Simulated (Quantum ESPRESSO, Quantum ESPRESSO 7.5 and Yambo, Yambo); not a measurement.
**A GW chain in Yambo: MgF2 (Sellaite)**

Wanted: ground state, empty states, screening and self-energy for MgF2 (Sellaite).

Program: Quantum ESPRESSO 7.5 and Yambo 5.3.0. Level of theory: PBE and many-body steps on it, plane waves. Results are calculated unless marked as measured.

## 1. The structure

The structure is tetragonal, space group P4_2/mnm (No. 136). Conventional cell: a = 4.625 Å, b = 4.625 Å, c = 3.052 Å, α = 90.00°, β = 90.00°, γ = 90.00°. Nearest to Mg lie 6 F at 1.98 to 2.00 Å. Nearest to F lie 3 Mg at 1.98 to 2.00 Å. Farther neighbours and most contacts between anions are not listed.

The cell and positions come from the Crystallography Open Database and are kept as given unless a step says otherwise.

## 2. Ground state

This step: Quantum ESPRESSO 7.5; DFT, PBE, plane waves, norm-conserving pseudopotentials.

The ground-state density comes first.

pw.in

```
&control
  calculation = 'scf'
  prefix = 'x'
  outdir = 'o'
  pseudo_dir = 'pseudo'
/
&system
  ibrav = 0
  nat = 6
  ntyp = 2
  ecutwfc = 76.0
  nbnd = 31
  force_symmorphic = .true.
/
&electrons
  conv_thr = 1e-10
  electron_maxstep = 80
  mixing_beta = 0.5
/
ATOMIC_SPECIES
  Mg 24.305 Mg.upf
  F 18.998 F.upf
CELL_PARAMETERS angstrom
  4.6250000000 0.0000000000 0.0000000000
  0.0000000000 4.6250000000 0.0000000000
  0.0000000000 0.0000000000 3.0520000000
ATOMIC_POSITIONS crystal
  Mg 0.0000000000 0.0000000000 0.0000000000
  Mg 0.5000000000 0.5000000000 0.5000000000
  F 0.3030000000 0.3030000000 0.0000000000
  F 0.1970000000 0.8030000000 0.5000000000
  F 0.6970000000 0.6970000000 0.0000000000
  F 0.8030000000 0.1970000000 0.5000000000
K_POINTS automatic
  4 4 6 0 0 0
```

On the command line:

```bash
$ OMP_NUM_THREADS=1 mpirun -n 4 pw.x -nk 4 -in pw.in > pw.out
```

The log of the run:

```text
Program PWSCF v.7.5 starts

     This program is part of the open-source Quantum ESPRESSO suite
     for quantum simulation of materials; please cite
         "P. Giannozzi et al., J. Phys.:Condens. Matter 21 395502 (2009);
         "P. Giannozzi et al., J. Phys.:Condens. Matter 29 465901 (2017);
         "P. Giannozzi et al., J. Chem. Phys. 152 154105 (2020);
     in publications or presentations arising from this work. More details at
     Message from routine setup:
     using ibrav=0 with symmetry is DISCOURAGED, use correct ibrav instead

     G-vector sticks info

     bravais-lattice index     =            0
     lattice parameter (alat)  =       8.7400  a.u.
     unit-cell volume          =     440.5595 (a.u.)^3
     number of atoms/cell      =            6
     number of atomic types    =            2
     number of electrons       =        48.00
     number of Kohn-Sham states=           31
     kinetic-energy cutoff     =      76.0000  Ry
     charge density cutoff     =     304.0000  Ry
     scf convergence threshold =      1.0E-10
     mixing beta               =       0.5000
     number of iterations used =            8  plain     mixing
     Exchange-correlation= PBE
                           (   1   4   3   4   0   0   0)

     celldm(1)=   8.739983  celldm(2)=   0.000000  celldm(3)=   0.000000
     celldm(4)=   0.000000  celldm(5)=   0.000000  celldm(6)=   0.000000

     crystal axes: (cart. coord. in units of alat)
               a(1) = (   1.000000   0.000000   0.000000 )
               a(2) = (   0.000000   1.000000   0.000000 )
               a(3) = (   0.000000   0.000000   0.659892 )

     reciprocal axes: (cart. coord. in units 2 pi/alat)
               b(1) = (  1.000000  0.000000  0.000000 )
               b(2) = (  0.000000  1.000000  0.000000 )
               b(3) = (  0.000000  0.000000  1.515400 )
     Pseudo is Norm-conserving, Zval = 10.0
     Generated using ONCVPSP code by D. R. Hamann
     Using radial grid of 1510 points,  4 beta functions with:
     Pseudo is Norm-conserving + core correction, Zval =  7.0
     Generated using ONCVPSP code by D. R. Hamann
     Using radial grid of  832 points,  5 beta functions with:
     Mg               10.00    24.30500     Mg( 1.00)
     F                 7.00    18.99800     F ( 1.00)

      8 Sym. Ops., with inversion, found

   Cartesian axes

     site n.     atom                  positions (alat units)
         1        Mg     tau(   1) = (   0.0000000   0.0000000   0.0000000  )
         2        Mg     tau(   2) = (   0.5000000   0.5000000   0.3299459  )
         3        F      tau(   3) = (   0.3030000   0.3030000   0.0000000  )
         4        F      tau(   4) = (   0.1970000   0.8030000   0.3299459  )
         5        F      tau(   5) = (   0.6970000   0.6970000   0.0000000  )
         6        F      tau(   6) = (   0.8030000   0.1970000   0.3299459  )

     number of k points=    28
                       cart. coord. in units 2pi/alat
        k(    1) = (   0.0000000   0.0000000   0.0000000), wk =   0.0208333
        k(    2) = (   0.0000000   0.0000000   0.2525666), wk =   0.0416667
        k(    3) = (   0.0000000   0.0000000   0.5051332), wk =   0.0416667
        k(    4) = (   0.0000000   0.0000000  -0.7576999), wk =   0.0208333
        k(    5) = (   0.0000000   0.2500000   0.0000000), wk =   0.0833333
        k(    6) = (   0.0000000   0.2500000   0.2525666), wk =   0.1666667
        k(    7) = (   0.0000000   0.2500000   0.5051332), wk =   0.1666667
        k(    8) = (   0.0000000   0.2500000  -0.7576999), wk =   0.0833333
        k(    9) = (   0.0000000  -0.5000000   0.0000000), wk =   0.0416667
        k(   10) = (   0.0000000  -0.5000000   0.2525666), wk =   0.0833333
     [... 16 further rows ...]
        k(   27) = (  -0.2500000   0.2500000  -0.5051332), wk =   0.0833333
        k(   28) = (  -0.2500000   0.2500000   0.7576999), wk =   0.0416667

     Dense  grid:    39381 G-vectors     FFT dimensions: (  50,  50,  36)

     Initial potential from superposition of free atoms

     starting charge      47.9984, renormalised to      48.0000
     Starting wfcs are   26 randomized atomic wfcs +    5 random wfcs

     per-process dynamical memory:    43.6 Mb

     Self-consistent Calculation

     iteration #  1     ecut=    76.00 Ry     beta= 0.50

     total energy              =    -435.51918865 Ry
     estimated scf accuracy    <       0.61907716 Ry

     iteration #  2     ecut=    76.00 Ry     beta= 0.50

     total energy              =    -435.68743283 Ry
     estimated scf accuracy    <       0.05309227 Ry

     iteration #  3     ecut=    76.00 Ry     beta= 0.50

     total energy              =    -435.69503633 Ry
     estimated scf accuracy    <       0.00632072 Ry

     iteration #  4     ecut=    76.00 Ry     beta= 0.50

     total energy              =    -435.69545380 Ry
     estimated scf accuracy    <       0.00031453 Ry

     iteration #  5     ecut=    76.00 Ry     beta= 0.50

     total energy              =    -435.69552482 Ry
     estimated scf accuracy    <       0.00000526 Ry

     iteration #  6     ecut=    76.00 Ry     beta= 0.50

     total energy              =    -435.69552646 Ry
     estimated scf accuracy    <       0.00000004 Ry

     iteration #  7     ecut=    76.00 Ry     beta= 0.50

     total energy              =    -435.69552644 Ry
     estimated scf accuracy    <       0.00000008 Ry

     iteration #  8     ecut=    76.00 Ry     beta= 0.50

     total energy              =    -435.69552646 Ry
     estimated scf accuracy    <          6.7E-10 Ry

     iteration #  9     ecut=    76.00 Ry     beta= 0.50

     total energy              =    -435.69552646 Ry
     estimated scf accuracy    <          1.7E-09 Ry

     iteration # 10     ecut=    76.00 Ry     beta= 0.50

     End of self-consistent calculation

          k = 0.0000 0.0000 0.0000 (  4905 PWs)   bands (ev):

   -68.4821 -68.4812 -35.2777 -35.2777 -35.2486 -35.2486 -35.2454 -35.2423
   -18.2507 -17.4240 -17.4240 -17.3593  -1.6461  -0.0639   0.3304   0.3304
     0.5147   0.5439   1.1878   1.1878   1.6752   2.0852   2.0852   2.4127
     9.5641  14.7178  14.7178  16.2320  16.9051  18.2533  18.5090

          k = 0.0000 0.0000 0.2526 (  4928 PWs)   bands (ev):

   -68.4815 -68.4807 -35.2747 -35.2747 -35.2565 -35.2537 -35.2484 -35.2484
   -18.1502 -17.4088 -17.4088 -17.3723  -1.4751   0.1200   0.2704   0.4106
     0.4106   0.4426   0.9633   0.9633   1.1962   1.9958   1.9958   2.2792
    10.3558  15.3208  15.3208  16.5182  16.9648  18.1466  18.8697

          k = 0.0000 0.0000 0.5051 (  4920 PWs)   bands (ev):

   -68.4802 -68.4797 -35.2778 -35.2761 -35.2685 -35.2685 -35.2482 -35.2482
   -17.9008 -17.4446 -17.3780 -17.3780  -1.0448  -0.1046   0.0351   0.3684
     0.3684   0.4216   0.6173   0.8122   0.8122   1.7587   1.7587   1.8810
    12.1759  16.0722  16.6316  16.6316  17.2265  18.1503  19.4101

          k = 0.0000 0.0000-0.7577 (  4944 PWs)   bands (ev):

     [... further k-points ...]

     highest occupied, lowest unoccupied level (ev):     2.4127    9.5641

!    total energy              =    -435.69552646 Ry
     estimated scf accuracy    <          9.1E-12 Ry

     The total energy is the sum of the following terms:
     one-electron contribution =    -249.73291582 Ry
     hartree contribution      =     140.52307035 Ry
     xc contribution           =     -76.62227510 Ry
     ewald contribution        =    -249.86340589 Ry

     convergence has been achieved in  10 iterations

     XML data file, charge density, pseudopotentials, collected wavefunctions

=------------------------------------------------------------------------------=
   JOB DONE.
=------------------------------------------------------------------------------=
```

It took 18 s on 4 MPI ranks of Arm Neoverse V1, shared host; peak memory 0.36 GiB.

Numbers from this step:

```yaml
total_energy: -5927.9396 eV
gap: 7.151 eV
k_of_the_valence_top: 0, 0, 0
k_of_the_conduction_bottom: 0, 0, 0
least_direct_gap: 7.151 eV
```

The gap is direct, at Γ.

## 3. Bands along the symmetry lines

The cheap functional maps the bands first; the places of the edges decide which points the dearer methods must see.

pw.in

```
&control
  calculation = 'bands'
  prefix = 'x'
  outdir = 'o'
  pseudo_dir = 'pseudo'
/
&system
  ibrav = 0
  nat = 6
  ntyp = 2
  ecutwfc = 76.0
  nbnd = 30
  force_symmorphic = .true.
/
&electrons
  conv_thr = 1e-9
  electron_maxstep = 80
  diago_full_acc = .true.
  diago_thr_init = 5e-6
/
ATOMIC_SPECIES
  Mg 24.305 Mg.upf
  F 18.998 F.upf
CELL_PARAMETERS angstrom
  4.6250000000 0.0000000000 0.0000000000
  0.0000000000 4.6250000000 0.0000000000
  0.0000000000 0.0000000000 3.0520000000
ATOMIC_POSITIONS crystal
  Mg 0.0000000000 0.0000000000 0.0000000000
  Mg 0.5000000000 0.5000000000 0.5000000000
  F 0.3030000000 0.3030000000 0.0000000000
  F 0.1970000000 0.8030000000 0.5000000000
  F 0.6970000000 0.6970000000 0.0000000000
  F 0.8030000000 0.1970000000 0.5000000000
K_POINTS crystal
  75
  0.00000000 0.00000000 0.00000000 1
  0.00000000 0.06250000 0.00000000 1
  0.00000000 0.12500000 0.00000000 1
  0.00000000 0.18750000 0.00000000 1
  0.00000000 0.25000000 0.00000000 1
  0.00000000 0.31250000 0.00000000 1
  0.00000000 0.37500000 0.00000000 1
  0.00000000 0.43750000 0.00000000 1
  0.00000000 0.50000000 0.00000000 1
  0.06250000 0.50000000 0.00000000 1
  0.12500000 0.50000000 0.00000000 1
  0.18750000 0.50000000 0.00000000 1
  0.25000000 0.50000000 0.00000000 1
  0.31250000 0.50000000 0.00000000 1
  0.37500000 0.50000000 0.00000000 1
  0.43750000 0.50000000 0.00000000 1
  0.50000000 0.50000000 0.00000000 1
  0.43750000 0.43750000 0.00000000 1
  0.37500000 0.37500000 0.00000000 1
  0.31250000 0.31250000 0.00000000 1
  0.25000000 0.25000000 0.00000000 1
  0.18750000 0.18750000 0.00000000 1
  0.12500000 0.12500000 0.00000000 1
  0.06250000 0.06250000 0.00000000 1
  0.00000000 0.00000000 0.00000000 1
  0.00000000 0.00000000 0.06250000 1
  0.00000000 0.00000000 0.12500000 1
  0.00000000 0.00000000 0.18750000 1
  0.00000000 0.00000000 0.25000000 1
  0.00000000 0.00000000 0.31250000 1
  0.00000000 0.00000000 0.37500000 1
  0.00000000 0.00000000 0.43750000 1
  0.00000000 0.00000000 0.50000000 1
  0.00000000 0.06250000 0.50000000 1
  0.00000000 0.12500000 0.50000000 1
  0.00000000 0.18750000 0.50000000 1
  0.00000000 0.25000000 0.50000000 1
  0.00000000 0.31250000 0.50000000 1
  0.00000000 0.37500000 0.50000000 1
  0.00000000 0.43750000 0.50000000 1
  0.00000000 0.50000000 0.50000000 1
  0.06250000 0.50000000 0.50000000 1
  0.12500000 0.50000000 0.50000000 1
  0.18750000 0.50000000 0.50000000 1
  0.25000000 0.50000000 0.50000000 1
  0.31250000 0.50000000 0.50000000 1
  0.37500000 0.50000000 0.50000000 1
  0.43750000 0.50000000 0.50000000 1
  0.50000000 0.50000000 0.50000000 1
  0.43750000 0.43750000 0.50000000 1
  0.37500000 0.37500000 0.50000000 1
  0.31250000 0.31250000 0.50000000 1
  0.25000000 0.25000000 0.50000000 1
  0.18750000 0.18750000 0.50000000 1
  0.12500000 0.12500000 0.50000000 1
  0.06250000 0.06250000 0.50000000 1
  0.00000000 0.00000000 0.50000000 1
  0.00000000 0.50000000 0.00000000 1
  0.00000000 0.50000000 0.06250000 1
  0.00000000 0.50000000 0.12500000 1
  0.00000000 0.50000000 0.18750000 1
  0.00000000 0.50000000 0.25000000 1
  0.00000000 0.50000000 0.31250000 1
  0.00000000 0.50000000 0.37500000 1
  0.00000000 0.50000000 0.43750000 1
  0.00000000 0.50000000 0.50000000 1
  0.50000000 0.50000000 0.00000000 1
  0.50000000 0.50000000 0.06250000 1
  0.50000000 0.50000000 0.12500000 1
  0.50000000 0.50000000 0.18750000 1
  0.50000000 0.50000000 0.25000000 1
  0.50000000 0.50000000 0.31250000 1
  0.50000000 0.50000000 0.37500000 1
  0.50000000 0.50000000 0.43750000 1
  0.50000000 0.50000000 0.50000000 1
```

The log of the run:

```text
[banner, memory and clock lines left out]
Program PWSCF v.7.5 starts

     Atomic positions and unit cell read from directory:
     o/x.save/

     Message from routine setup:
     using ibrav=0 with symmetry is DISCOURAGED, use correct ibrav instead

     G-vector sticks info

     bravais-lattice index     =            0
     lattice parameter (alat)  =       8.7400  a.u.
     unit-cell volume          =     440.5595 (a.u.)^3
     number of atoms/cell      =            6
     number of atomic types    =            2
     number of electrons       =        48.00
     number of Kohn-Sham states=           30
     kinetic-energy cutoff     =      76.0000  Ry
     charge density cutoff     =     304.0000  Ry
     Exchange-correlation= PBE
                           (   1   4   3   4   0   0   0)

     celldm(1)=   8.739983  celldm(2)=   0.000000  celldm(3)=   0.000000
     celldm(4)=   0.000000  celldm(5)=   0.000000  celldm(6)=   0.000000

     crystal axes: (cart. coord. in units of alat)
               a(1) = (   1.000000   0.000000   0.000000 )
               a(2) = (   0.000000   1.000000   0.000000 )
               a(3) = (   0.000000   0.000000   0.659892 )

     reciprocal axes: (cart. coord. in units 2 pi/alat)
               b(1) = (  1.000000  0.000000  0.000000 )
               b(2) = (  0.000000  1.000000  0.000000 )
               b(3) = (  0.000000  0.000000  1.515400 )
     Pseudo is Norm-conserving, Zval = 10.0
     Generated using ONCVPSP code by D. R. Hamann
     Using radial grid of 1510 points,  4 beta functions with:
     Pseudo is Norm-conserving + core correction, Zval =  7.0
     Generated using ONCVPSP code by D. R. Hamann
     Using radial grid of  832 points,  5 beta functions with:
     Mg               10.00    24.30500     Mg( 1.00)
     F                 7.00    18.99800     F ( 1.00)

      8 Sym. Ops., with inversion, found

   Cartesian axes

     site n.     atom                  positions (alat units)
         1        Mg     tau(   1) = (   0.0000000   0.0000000   0.0000000  )
         2        Mg     tau(   2) = (   0.5000000   0.5000000   0.3299459  )
         3        F      tau(   3) = (   0.3030000   0.3030000   0.0000000  )
         4        F      tau(   4) = (   0.1970000   0.8030000   0.3299459  )
         5        F      tau(   5) = (   0.6970000   0.6970000   0.0000000  )
         6        F      tau(   6) = (   0.8030000   0.1970000   0.3299459  )

     number of k points=    75
                       cart. coord. in units 2pi/alat
        k(    1) = (   0.0000000   0.0000000   0.0000000), wk =   0.0266667
        k(    2) = (   0.0000000   0.0625000   0.0000000), wk =   0.0266667
        k(    3) = (   0.0000000   0.1250000   0.0000000), wk =   0.0266667
[...]
[... 63 further rows ...]
        k(   74) = (   0.5000000   0.5000000   0.6629874), wk =   0.0266667
        k(   75) = (   0.5000000   0.5000000   0.7576999), wk =   0.0266667

     Dense  grid:    39381 G-vectors     FFT dimensions: (  50,  50,  36)

     The potential is recalculated from file :
     o/x.save/charge-density

     Starting wfcs are   26 randomized atomic wfcs +    4 random wfcs

     Band Structure Calculation

     End of band structure calculation

          k = 0.0000 0.0000 0.0000 (  4905 PWs)   bands (ev):

   -68.4821 -68.4812 -35.2777 -35.2777 -35.2486 -35.2486 -35.2454 -35.2423
   -18.2507 -17.4240 -17.4240 -17.3593  -1.6461  -0.0639   0.3304   0.3304
     0.5147   0.5439   1.1878   1.1878   1.6752   2.0851   2.0851   2.4127
     9.5641  14.7178  14.7179  16.2320  16.9051  18.2533

          k = 0.0000 0.0625 0.0000 (  4921 PWs)   bands (ev):

[...]
9.6145  14.6358  14.7433  16.2542  16.9544  18.2785

          k = 0.0000 0.1250 0.0000 (  4899 PWs)   bands (ev):

[...]
9.7617  14.4148  14.8191  16.3025  17.0904  18.3580

[...]
k = 0.5000 0.5000 0.6630 (  4960 PWs)   bands (ev):

[...]
15.6314  15.6314  15.6614  15.6614  17.2633  17.2633

          k = 0.5000 0.5000 0.7577 (  4960 PWs)   bands (ev):

[...]
-17.5770 -17.5770 -17.4059 -17.4059  -1.3284  -1.3284  -0.5934  -0.5934
     0.9467   0.9467   1.0108   1.0108   1.8093   1.8093   1.9313   1.9313
    15.7748  15.7748  15.7927  15.7927  17.0634  17.0634

     XML data file, pseudopotentials, collected wavefunctions
```

Elapsed: 11 s, on 4 MPI ranks; peak memory 0.27 GiB; 45 s of CPU time.

This step gave:

- gap: 7.151 eV
- k of the valence top: 0, 0, 0
- k of the conduction bottom: 0, 0, 0
- least direct gap: 7.151 eV

The gap is 7.151 eV, as in the run before at this level.

The electronic bands at the labelled points (eV, zero at the top of the highest filled band):

| point | band 21 | band 22 | band 23 | band 24 | band 25 | band 26 | band 27 | band 28 |
| --- | --- | --- | --- | --- | --- | --- | --- | --- |
| Γ | -0.74 | -0.33 | -0.33 | 0.00 | 7.15 | 12.31 | 12.31 | 13.82 |
| halfway | -0.82 | -0.81 | -0.37 | -0.14 | 7.89 | 11.31 | 12.70 | 13.96 |
| X | -0.98 | -0.98 | -0.38 | -0.38 | 9.55 | 9.55 | 13.56 | 13.56 |
| halfway | -1.07 | -1.07 | -0.51 | -0.51 | 10.04 | 10.04 | 12.75 | 12.75 |
| M | -0.95 | -0.95 | -0.77 | -0.77 | 11.25 | 11.25 | 11.34 | 11.34 |
| halfway | -1.06 | -0.89 | -0.49 | -0.27 | 8.53 | 11.69 | 11.76 | 13.78 |
| Γ | -0.74 | -0.33 | -0.33 | 0.00 | 7.15 | 12.31 | 12.31 | 13.82 |
| halfway | -1.61 | -0.52 | -0.52 | -0.30 | 8.78 | 13.54 | 13.54 | 14.10 |
| Z | -1.14 | -1.14 | -0.85 | -0.85 | 11.88 | 11.88 | 15.01 | 15.01 |
| halfway | -0.94 | -0.94 | -0.76 | -0.76 | 12.17 | 12.17 | 14.51 | 14.51 |
| R | -0.73 | -0.73 | -0.66 | -0.66 | 12.79 | 12.79 | 13.49 | 13.49 |
| halfway | -0.71 | -0.71 | -0.57 | -0.57 | 12.95 | 12.95 | 13.52 | 13.52 |
| A | -0.60 | -0.60 | -0.48 | -0.48 | 13.36 | 13.36 | 13.38 | 13.38 |
| halfway | -0.87 | -0.76 | -0.70 | -0.69 | 12.36 | 12.45 | 14.29 | 14.54 |
| Z | -1.14 | -1.14 | -0.85 | -0.85 | 11.88 | 11.88 | 15.01 | 15.01 |
| jump to X | -0.98 | -0.98 | -0.38 | -0.38 | 9.55 | 9.55 | 13.56 | 13.56 |
| halfway | -0.92 | -0.92 | -0.47 | -0.47 | 10.71 | 10.71 | 14.62 | 14.62 |
| R | -0.73 | -0.73 | -0.66 | -0.66 | 12.79 | 12.79 | 13.49 | 13.49 |
| jump to M | -0.95 | -0.95 | -0.77 | -0.77 | 11.25 | 11.25 | 11.34 | 11.34 |
| halfway | -0.69 | -0.69 | -0.63 | -0.63 | 12.15 | 12.15 | 12.21 | 12.21 |
| A | -0.60 | -0.60 | -0.48 | -0.48 | 13.36 | 13.36 | 13.38 | 13.38 |

[end of part 1 of 3]

[Paths, hosts, dates, memory and timing lines, banners, echoed tables and standing remarks are left out of the program output.]

[Logs are printed without paths, hosts, clocks, repeated set-up lines and the standing remarks that a program may print on its own settings, such as how far it seeks lower states.]

[Runs of the session that timed out or met a known fault of the program may be left out.]

[Hosts, paths, dates, database ids (printed as entryN), source tags and the programs' standing remarks are cut or masked in the printed files.]
